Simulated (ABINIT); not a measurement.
A series of runs on Al2O3 (R-3).

```xyz
10
Lattice="2.3988 1.3849 4.4627 -2.3988 1.3849 4.4627 0.0000 -2.7699 4.4627" Properties=species:S:1:pos:R:3 pbc="T T T"
Al    0.0000    0.0000    0.0000
Al    0.0000    0.0000    6.6941
Al    0.0000    0.0000    9.2792
Al    0.0000    0.0000    4.1089
O     0.6886   -1.2932    5.4581
O     1.4642   -0.0502    7.9301
O    -0.7756   -1.2430    7.9301
O     0.7756    1.2430    5.4581
O    -1.4642    0.0502    5.4581
O    -0.6886    1.2932    7.9301
```

The cell is the Materials Project's (PBE, PBE+U or r2SCAN) relaxed one; the ions were relaxed with ABINIT. This is not the form that Al2O3 usually takes at ambient conditions.

Gaps on the mesh. One mesh (2×2×2), Godby-Needs plasmon pole, 142 bands in every cell; hydrostatic strain per length. The ions were relaxed in each strained cell. Program: ABINIT 10.8.3.

| run | strain (%) | LDA gap (eV) | G0W0 gap (eV) |
| --- | --- | --- | --- |
| -3 % | -3 | 7.090 | 9.651 |
| -2 % | -2 | 6.734 | 9.237 |
| -1 % | -1 | 6.389 | 8.831 |
| +0 % | 0 | 6.052 | 8.432 |
| +2 % | 2 | 5.417 | 7.672 |
| +3 % | 3 | 5.115 | 7.305 |

Fit the last column against the strain by a parabola and predict the withheld run, +1 % (strain = 1). How good is the prediction?

A parabola y = a + b x + c x² by least squares on 6 rows; the slopes between neighbouring rows, -0.4140, -0.4060, -0.3990, -0.3800 and -0.3670 eV per %, show how far the series bends.

G0W0: 8.434 −0.3911 x +0.0050 x² eV, with an r.m.s. residual of 0.001 eV. It predicts 8.048 eV; the run gave 8.048 eV, a miss of +0.000 eV, 0 % of the range of the series. The prediction is good.

At zero strain the slopes are −329 (LDA) and −391 (G0W0) meV per %. A change of 1 % in length is 3 % in volume, so the volume deformation potential of this gap is -13.04 eV in G0W0.

Limits: not at the basis limit; coarse k mesh.

Measured cost of this study's runs, whether or not they are used above (ABINIT, LDA, Al2O3, 10 atoms, cutoff 36 Ha), on shared hosts:

| run | k-mesh | bands | screening cutoff | frequencies | hardware | runs | wall time |
| --- | --- | --- | --- | --- | --- | --- | --- |
| SCF | 6×6×6 | – | – | – | 8 MPI ranks of Arm Neoverse V2 | 7 | 46 to 59 s each |
| states at fixed density | 2×2×2 | 156 | – | – | 4 MPI ranks × 2 threads of Arm Neoverse V2 | 7 | 25 to 31 s each |
| screening | 2×2×2 | 142 | 4.2 Ha | plasmon pole | 8 MPI ranks of Arm Neoverse V2 | 1 | 18 s |
| G0W0 self-energy | 2×2×2 | 142 | 4.2 Ha | plasmon pole | 8 MPI ranks of Arm Neoverse V2 | 1 | 7.7 s |
| screening | 2×2×2 | 142 | 4.3 Ha | plasmon pole | 8 MPI ranks of Arm Neoverse V2 | 1 | 19 s |
| G0W0 self-energy | 2×2×2 | 142 | 4.3 Ha | plasmon pole | 8 MPI ranks of Arm Neoverse V2 | 1 | 7.8 s |
| screening | 2×2×2 | 142 | 4.1 Ha | plasmon pole | 8 MPI ranks of Arm Neoverse V2 | 1 | 21 s |
| G0W0 self-energy | 2×2×2 | 142 | 4.1 Ha | plasmon pole | 8 MPI ranks of Arm Neoverse V2 | 1 | 8.3 s |
| screening | 2×2×2 | 142 | 4.4 Ha | plasmon pole | 8 MPI ranks of Arm Neoverse V2 | 1 | 19 s |
| G0W0 self-energy | 2×2×2 | 142 | 4.4 Ha | plasmon pole | 8 MPI ranks of Arm Neoverse V2 | 1 | 8.1 s |
| screening | 2×2×2 | 142 | 4 Ha | plasmon pole | 8 MPI ranks of Arm Neoverse V2 | 2 | 21 s each |
| G0W0 self-energy | 2×2×2 | 142 | 4 Ha | plasmon pole | 8 MPI ranks of Arm Neoverse V2 | 2 | 8.2 to 8.3 s each |
| screening | 2×2×2 | 142 | 4.5 Ha | plasmon pole | 8 MPI ranks of Arm Neoverse V2 | 1 | 17 s |
| G0W0 self-energy | 2×2×2 | 142 | 4.5 Ha | plasmon pole | 8 MPI ranks of Arm Neoverse V2 | 1 | 7.6 s |

Each time is that of one step. Some steps read the files of earlier runs, which need not all be listed here.

[Paths, hosts, dates, memory and timing lines, banners, echoed tables and standing remarks are left out of the program output.]

[Logs are printed without paths, hosts, clocks, repeated set-up lines and the standing remarks that a program may print on its own settings, such as how far it seeks lower states.]

[Runs of the session that timed out or met a known fault of the program may be left out.]

[Hosts, paths, dates, database ids (printed as entryN), source tags and the programs' standing remarks are cut or masked in the printed files.]

[G0W0 gaps are taken among the corrected bands and points alone; a level outside them can change the order at an edge.]

[Where the unnamed code stands beside ABINIT at settings called matched, ABINIT's density can come from a denser mesh and the files from another edition; pairs whose starting gaps differed by over 0.03 eV were left out, so agreement reads better than it is.]
